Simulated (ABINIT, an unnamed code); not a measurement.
KCaF3 (Pm-3m), treated twice.

```xyz
5
Lattice="4.4817 0.0000 0.0000 0.0000 4.4817 0.0000 0.0000 0.0000 4.4817" Properties=species:S:1:pos:R:3 pbc="T T T"
K     2.2409    2.2409    2.2409
Ca    0.0000    0.0000    0.0000
F     0.0000    2.2409    0.0000
F     0.0000    0.0000    2.2409
F     2.2409    0.0000    0.0000
```

The cell and positions are those that the Materials Project relaxed with its own functionals (PBE, PBE+U or r2SCAN), kept fixed.

The first (ABINIT, G0W0 on PBEsol, norm-conserving files, 2×2×2 mesh, 79 bands, screening to 114.3 eV, Godby-Needs plasmon pole) moved the gap on the mesh from 6.06 eV to 9.53 eV.

Question: What gap does the second give (ABINIT, G0W0 on PBEsol, norm-conserving files, 2×2×2 mesh, 79 bands, screening to 114.3 eV, contour deformation)?

9.49 eV, that is −0.04 eV from the first. These two treatments agree here; that need not hold for other pole counts or grids.

In the G0W0 run levels were corrected at 2 k points alone, so a gap called «on the mesh» is the least over those, and an edge elsewhere would be missed.

The 2×2×2 mesh is coarse for this cell, which bears on the long-range parts of exchange and screening.

Wall times in the study that this comes from, which may hold more runs than are used here (ABINIT, PBEsol, KCaF3, 5 atoms, cutoff 36 Ha), all on 4 MPI ranks of Arm Neoverse V2, shared host:

| run | k-mesh | bands | screening cutoff | frequencies | wall time |
| --- | --- | --- | --- | --- | --- |
| SCF | 6×6×6 | – | – | – | 35 s |
| states at fixed density | 2×2×2 | 182 | – | – | 45 s |
| screening | 2×2×2 | 79 | 4.2 Ha | plasmon pole | 11 s |
| G0W0 self-energy | 2×2×2 | 79 | 4.2 Ha | plasmon pole | 6.2 s |
| screening | 2×2×2 | 79 | 4.2 Ha | – | 14 s |
| G0W0 self-energy | 2×2×2 | 79 | 4.2 Ha | contour deformation | 5.7 s |

Each time is that of one step. Some steps read the files of earlier runs, which need not all be listed here.

[Paths, hosts, dates, memory and timing lines, banners, echoed tables and standing remarks are left out of the program output.]

[Logs are printed without paths, hosts, clocks, repeated set-up lines and the standing remarks that a program may print on its own settings, such as how far it seeks lower states.]

[Runs of the session that timed out or met a known fault of the program may be left out.]

[Hosts, paths, dates, database ids (printed as entryN), source tags and the programs' standing remarks are cut or masked in the printed files.]

[G0W0 gaps are taken among the corrected bands and points alone; a level outside them can change the order at an edge.]

[Where the unnamed code stands beside ABINIT at settings called matched, ABINIT's density can come from a denser mesh and the files from another edition; pairs whose starting gaps differed by over 0.03 eV were left out, so agreement reads better than it is.]
